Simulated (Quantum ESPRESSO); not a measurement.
# Ti (P6_3/mmc): phonons against volume

Aim: how the vibrations of Ti shift with volume, and the expansion that follows.

Measurements to reproduce:
- heat capacity C_P per formula unit 25.1 J/mol/K near room temperature (given in “High-Throughput Prediction of Finite-Temperature Properties using the Quasi-Harmonic Approximation”, 2016, arXiv:1603.06924)

Method: DFT PBEsol, scalar-relativistic, plane waves, GBRV ultrasoft pseudopotentials, in Quantum ESPRESSO 7.5.

## (1) The starting structure

It takes space group P6_3/mmc (No. 194, hexagonal). Conventional cell: a = 2.950 Å, b = 2.950 Å, c = 4.680 Å, α = 90.00°, β = 90.00°, γ = 120.00°. Nearest to Ti lie 12 Ti at 2.89 to 2.95 Å.

## (2) A first coarse run

A cheap single point shows whether the cell is a metal or an insulator and how far it is from rest; that sets the k-mesh and the occupations of what follows.

Contents of probe.in:

```
&control
   calculation = 'scf'
   prefix = 'x'
   outdir = './tmp'
   pseudo_dir = './pseudo'
   tprnfor = .true.
   tstress = .true.
   verbosity = 'high'
/
&system
   ibrav = 0
   nat = 2
   ntyp = 1
   ecutwfc = 40.0
   ecutrho = 240.0
   occupations = 'smearing'
   smearing = 'gaussian'
   degauss = 0.01
/
&electrons
   conv_thr = 1.0d-07
   mixing_beta = 0.7
   electron_maxstep = 100
/
ATOMIC_SPECIES
 Ti     47.8670  Ti.upf
CELL_PARAMETERS angstrom
     2.950000000    0.000000000    0.000000000
    -1.475000000    2.554774941    0.000000000
     0.000000000    0.000000000    4.680000000
ATOMIC_POSITIONS crystal
 Ti     0.333333333   0.666666667   0.250000000
 Ti     0.666666667   0.333333333   0.750000000
K_POINTS automatic
 9 9 4 0 0 0
```

Command:

```
> OMP_NUM_THREADS=1 mpirun -n 8 pw.x -nk 8 -in probe.in > probe.out
```

Output:

```text
Program PWSCF v.7.5

     This program is part of the open-source Quantum ESPRESSO suite
     for quantum simulation of materials; please cite
         "P. Giannozzi et al., J. Phys.:Condens. Matter 21 395502 (2009);
         "P. Giannozzi et al., J. Phys.:Condens. Matter 29 465901 (2017);
         "P. Giannozzi et al., J. Chem. Phys. 152 154105 (2020);
     in publications or presentations arising from this work. More details at

     Message from routine setup:
     using ibrav=0 with symmetry is DISCOURAGED, use correct ibrav instead

     G-vector sticks info
     --------------------
     sticks:   dense  smooth     PW     G-vecs:    dense   smooth      PW
     Sum         511     349    109                14989     8147    1461

     Using Slab Decomposition

     bravais-lattice index     =            0
     lattice parameter (alat)  =       5.5747  a.u.
     unit-cell volume          =     238.0220 (a.u.)^3
     number of atoms/cell      =            2
     number of atomic types    =            1
     number of electrons       =        24.00
     number of Kohn-Sham states=           16
     kinetic-energy cutoff     =      40.0000  Ry
     charge density cutoff     =     240.0000  Ry
     scf convergence threshold =      1.0E-07
     mixing beta               =       0.7000
     number of iterations used =            8  plain     mixing
     Exchange-correlation= SLA  PW   PSX  PSC
                           (   1   4  10   8   0   0   0)

     celldm(1)=   5.574692  celldm(2)=   0.000000  celldm(3)=   0.000000
     celldm(4)=   0.000000  celldm(5)=   0.000000  celldm(6)=   0.000000

     crystal axes: (cart. coord. in units of alat)
               a(1) = (   1.000000   0.000000   0.000000 )
               a(2) = (  -0.500000   0.866025   0.000000 )
               a(3) = (   0.000000   0.000000   1.586441 )

     reciprocal axes: (cart. coord. in units 2 pi/alat)
               b(1) = (  1.000000  0.577350 -0.000000 )
               b(2) = (  0.000000  1.154701  0.000000 )
               b(3) = (  0.000000 -0.000000  0.630342 )

     PseudoPot. # 1 for Ti read from file:
     ./pseudo/Ti.upf
     Pseudo is Ultrasoft + core correction, Zval = 12.0
     Using radial grid of  851 points,  6 beta functions with:
                l(1) =   0
                l(2) =   0
                l(3) =   1
                l(4) =   1
                l(5) =   2
                l(6) =   2
     Q(r) pseudized with  6 coefficients,  rinner =    1.000   1.000   1.000
                                                       1.000   1.000

     atomic species   valence    mass     pseudopotential
     Ti               12.00    47.86700     Ti( 1.00)

     24 Sym. Ops., with inversion, found (12 have fractional translation)

                                    s                        frac. trans.

      isym =  1     identity

 cryst.   s( 1) = (     1          0          0      )
                  (     0          1          0      )
                  (     0          0          1      )

 cart.    s( 1) = (  1.0000000  0.0000000  0.0000000 )
                  (  0.0000000  1.0000000  0.0000000 )
                  (  0.0000000  0.0000000  1.0000000 )

      isym =  2     180 deg rotation - cart. axis [0,0,1]

 cryst.   s( 2) = (    -1          0          0      )    f =(  0.0000000 )
                  (     0         -1          0      )       (  0.0000000 )
                  (     0          0          1      )       ( -0.5000000 )

 cart.    s( 2) = ( -1.0000000  0.0000000  0.0000000 )    f =(  0.0000000 )
                  (  0.0000000 -1.0000000  0.0000000 )       (  0.0000000 )
                  (  0.0000000  0.0000000  1.0000000 )       ( -0.7932203 )

      isym =  3     180 deg rotation - cart. axis [0,1,0]

 cryst.   s( 3) = (    -1          0          0      )    f =(  0.0000000 )
                  (     1          1          0      )       (  0.0000000 )
                  (     0          0         -1      )       (  0.5000000 )

 cart.    s( 3) = ( -1.0000000  0.0000000  0.0000000 )    f =(  0.0000000 )
                  (  0.0000000  1.0000000  0.0000000 )       (  0.0000000 )
                  (  0.0000000  0.0000000 -1.0000000 )       (  0.7932203 )

      isym =  4     180 deg rotation - cart. axis [1,0,0]

 cryst.   s( 4) = (     1          0          0      )
                  (    -1         -1          0      )
                  (     0          0         -1      )

 cart.    s( 4) = (  1.0000000  0.0000000  0.0000000 )
                  (  0.0000000 -1.0000000  0.0000000 )
                  (  0.0000000  0.0000000 -1.0000000 )

      isym =  5      60 deg rotation - cryst. axis [0,0,1]

 cryst.   s( 5) = (     1          1          0      )    f =(  0.0000000 )
                  (    -1          0          0      )       (  0.0000000 )
                  (     0          0          1      )       ( -0.5000000 )

 cart.    s( 5) = (  0.5000000 -0.8660254  0.0000000 )    f =(  0.0000000 )
                  (  0.8660254  0.5000000  0.0000000 )       (  0.0000000 )
                  (  0.0000000  0.0000000  1.0000000 )       ( -0.7932203 )

      isym =  6      60 deg rotation - cryst. axis [0,0,-1]

 cryst.   s( 6) = (     0         -1          0      )    f =(  0.0000000 )
                  (     1          1          0      )       ( -0.0000000 )
                  (     0          0          1      )       ( -0.5000000 )

 cart.    s( 6) = (  0.5000000  0.8660254  0.0000000 )    f =(  0.0000000 )
                  ( -0.8660254  0.5000000  0.0000000 )       ( -0.0000000 )
                  (  0.0000000  0.0000000  1.0000000 )       ( -0.7932203 )

      isym =  7     120 deg rotation - cryst. axis [0,0,1]

 cryst.   s( 7) = (     0          1          0      )
                  (    -1         -1          0      )
                  (     0          0          1      )

 cart.    s( 7) = ( -0.5000000 -0.8660254  0.0000000 )
                  (  0.8660254 -0.5000000  0.0000000 )
                  (  0.0000000  0.0000000  1.0000000 )

      isym =  8     120 deg rotation - cryst. axis [0,0,-1]

 cryst.   s( 8) = (    -1         -1          0      )
                  (     1          0          0      )
                  (     0          0          1      )

 cart.    s( 8) = ( -0.5000000  0.8660254  0.0000000 )
                  ( -0.8660254 -0.5000000  0.0000000 )
                  (  0.0000000  0.0000000  1.0000000 )

      isym =  9     180 deg rotation - cryst. axis [1,-1,0]

 cryst.   s( 9) = (     0         -1          0      )    f =(  0.0000000 )
[...]
occupation numbers
[...]
k = 0.0000 0.5132 0.1576 (  1012 PWs)   bands (ev):

[...]
occupation numbers
[...]
k = 0.0000 0.5132-0.3152 (  1022 PWs)   bands (ev):

[...]
occupation numbers
[...]
k = 0.1111 0.1925 0.0000 (  1029 PWs)   bands (ev):

[...]
occupation numbers
[...]
k = 0.1111 0.1925 0.1576 (  1018 PWs)   bands (ev):

[...]
k = 0.1111 0.1925-0.3152 (  1028 PWs)   bands (ev):

[...]
k = 0.1111 0.3208 0.0000 (  1018 PWs)   bands (ev):

[...]
k = 0.1111 0.3208 0.1576 (  1019 PWs)   bands (ev):

[...]
k = 0.1111 0.3208-0.3152 (  1018 PWs)   bands (ev):

[...]
k = 0.1111 0.4491 0.0000 (  1013 PWs)   bands (ev):

[...]
k = 0.1111 0.4491 0.1576 (  1013 PWs)   bands (ev):

[...]
k = 0.1111 0.4491-0.3152 (  1016 PWs)   bands (ev):

[...]
k = 0.1111 0.5774 0.0000 (  1004 PWs)   bands (ev):

[...]
k = 0.1111 0.5774 0.1576 (  1017 PWs)   bands (ev):

[...]
k = 0.1111 0.5774-0.3152 (  1002 PWs)   bands (ev):

[...]
k = 0.2222 0.3849 0.0000 (  1016 PWs)   bands (ev):

[...]
k = 0.2222 0.3849 0.1576 (  1013 PWs)   bands (ev):

[...]
occupation numbers
[...]
k = 0.2222 0.3849-0.3152 (  1006 PWs)   bands (ev):

[...]
occupation numbers
[...]
k = 0.2222 0.5132 0.0000 (  1008 PWs)   bands (ev):

[...]
occupation numbers
[...]
k = 0.2222 0.5132 0.1576 (  1015 PWs)   bands (ev):

[...]
occupation numbers
[...]
k = 0.2222 0.5132-0.3152 (  1026 PWs)   bands (ev):

[...]
occupation numbers
[...]
k = 0.3333 0.5774 0.0000 (  1008 PWs)   bands (ev):

[...]
occupation numbers
[...]
k = 0.3333 0.5774 0.1576 (  1011 PWs)   bands (ev):

   -43.4358 -43.4358 -20.0280 -20.0280 -19.9859 -19.8297 -19.7334 -19.7334
    11.5576  11.7985  11.7985  11.8133  13.0535  13.0535  14.4691  15.5622

     occupation numbers
     1.0000   1.0000   1.0000   1.0000   1.0000   1.0000   1.0000   1.0000
     1.0000   1.0000   1.0000   1.0000   0.3510   0.3510   0.0000   0.0000

          k = 0.3333 0.5774-0.3152 (  1026 PWs)   bands (ev):

   -43.4357 -43.4357 -20.0859 -20.0859 -19.9083 -19.9083 -19.6734 -19.6734
    11.8137  11.8137  11.9717  11.9717  12.8210  12.8210  14.6911  14.6911

     occupation numbers
     1.0000   1.0000   1.0000   1.0000   1.0000   1.0000   1.0000   1.0000
     1.0000   1.0000   1.0000   1.0000   0.9790   0.9790   0.0000   0.0000

     the Fermi energy is    13.0167 ev

!    total energy              =    -238.28920976 Ry
     estimated scf accuracy    <       0.00000004 Ry
     smearing contrib. (-TS)   =      -0.00125028 Ry
     internal energy E=F+TS    =    -238.28795948 Ry

     The total energy is F=E-TS. E is the sum of the following terms:
     one-electron contribution =     -82.27824296 Ry
     hartree contribution      =      48.76612104 Ry
     xc contribution           =     -35.69375953 Ry
     ewald contribution        =    -169.08207802 Ry

     convergence has been achieved in   8 iterations

     negative rho (up, down):  2.227E-03 0.000E+00

     Forces acting on atoms (cartesian axes, Ry/au):

     atom    1 type  1   force =     0.00000000   -0.00000000    0.00000000
     atom    2 type  1   force =    -0.00000000   -0.00000000    0.00000000
     The non-local contrib.  to forces
     atom    1 type  1   force =     0.00000000   -0.00000000    0.00000000
     atom    2 type  1   force =    -0.00000000    0.00000000    0.00000000
     The ionic contribution  to forces
     atom    1 type  1   force =     0.00000000   -0.00000000    0.00000000
     atom    2 type  1   force =    -0.00000000    0.00000000    0.00000000
     The local contribution  to forces
     atom    1 type  1   force =     0.00000011   -0.00000006   -0.00000006
     atom    2 type  1   force =    -0.00000034    0.00000019   -0.00000006
     The core correction contribution to forces
     atom    1 type  1   force =    -0.00000000    0.00000000    0.00000000
     atom    2 type  1   force =     0.00000001   -0.00000000    0.00000000
     The Hubbard contrib.    to forces
     atom    1 type  1   force =     0.00000000    0.00000000    0.00000000
     atom    2 type  1   force =     0.00000000    0.00000000    0.00000000
     The SCF correction term to forces
     atom    1 type  1   force =    -0.00000000    0.00000000    0.00000000
     atom    2 type  1   force =     0.00000000   -0.00000000    0.00000000

     Total force =     0.000000     Total SCF correction =     0.000000

     Computing stress (Cartesian axis) and pressure

     negative rho (up, down):  2.227E-03 0.000E+00
          total   stress  (Ry/bohr**3)                   (kbar)     P=      -57.45
  -0.00036433  -0.00000000   0.00000000          -53.59       -0.00        0.00
  -0.00000000  -0.00036433   0.00000000           -0.00      -53.59        0.00
   0.00000000   0.00000000  -0.00044304            0.00        0.00      -65.17

     kinetic stress (kbar)  20781.66     -0.00      0.00
                               -0.00  20781.66      0.00
                                0.00      0.00  20653.04

     local   stress (kbar)   3225.77     -0.00     -0.00
                               -0.00   3225.77      0.00
                               -0.00      0.00   1517.15

     nonloc. stress (kbar)   7945.92      0.00      0.00
                                0.00   7945.92     -0.00
                                0.00     -0.00   7879.78

     hartree stress (kbar)   9843.39      0.00     -0.00
                                0.00   9843.39      0.00
                               -0.00      0.00  10452.22

     exc-cor stress (kbar)  -2066.26     -0.00      0.00
                               -0.00  -2066.26      0.00
                                0.00      0.00  -2065.57

     corecor stress (kbar)  -4525.30      0.00     -0.00
                                0.00  -4525.30      0.00
                               -0.00      0.00  -4521.33

     ewald   stress (kbar) -35258.78      0.00     -0.00
                                0.00 -35258.78      0.00
                               -0.00      0.00 -33980.47

     hubbard stress (kbar)      0.00      0.00      0.00
                                0.00      0.00      0.00
                                0.00      0.00      0.00

     DFT-D   stress (kbar)      0.00      0.00      0.00
[...]
XDM     stress (kbar)      0.00      0.00      0.00
[...]
dft-nl  stress (kbar)      0.00      0.00      0.00
                                0.00      0.00      0.00
                                0.00      0.00      0.00

     TS-vdW  stress (kbar)      0.00      0.00      0.00
                                0.00      0.00      0.00
                                0.00      0.00      0.00

     MDB     stress (kbar)      0.00      0.00      0.00
                                0.00      0.00      0.00
                                0.00      0.00      0.00

     3D-RISM stress (kbar)      0.00      0.00      0.00
                                0.00      0.00      0.00
                                0.00      0.00      0.00

     Writing all to output data dir ./tmp/x.save/ :
     XML data file, charge density, pseudopotentials, collected wavefunctions

   JOB DONE.
```

Wall time 2.1 s (8 MPI ranks of Arm Neoverse V2, shared host); 16 s of CPU time.

This step gave:

| Item | Value |
| --- | --- |
| volume per atom | 17.64 Å³ |
| pressure | -5.745 GPa |
| gap on the k-mesh | 0 eV |

The start is under -5.7 GPa at this level and looks like a metal on this mesh.

(Continued in part 2 of 7.)

[Logs are printed without paths, hosts, clocks, repeated set-up lines and the standing remarks that a program may print on its own settings, such as how far it seeks lower states.]

[Hosts, paths, dates, database ids (printed as entryN), source tags and the programs' standing remarks are cut or masked in the printed files.]

[A step with changed settings may run another functional than the one named; its input shows which.]

[Pressures of single members of a volume series are the stress at the run's cutoff; with an incomplete basis they can lie off −dE/dV of the same runs, and they are not shown converged.]
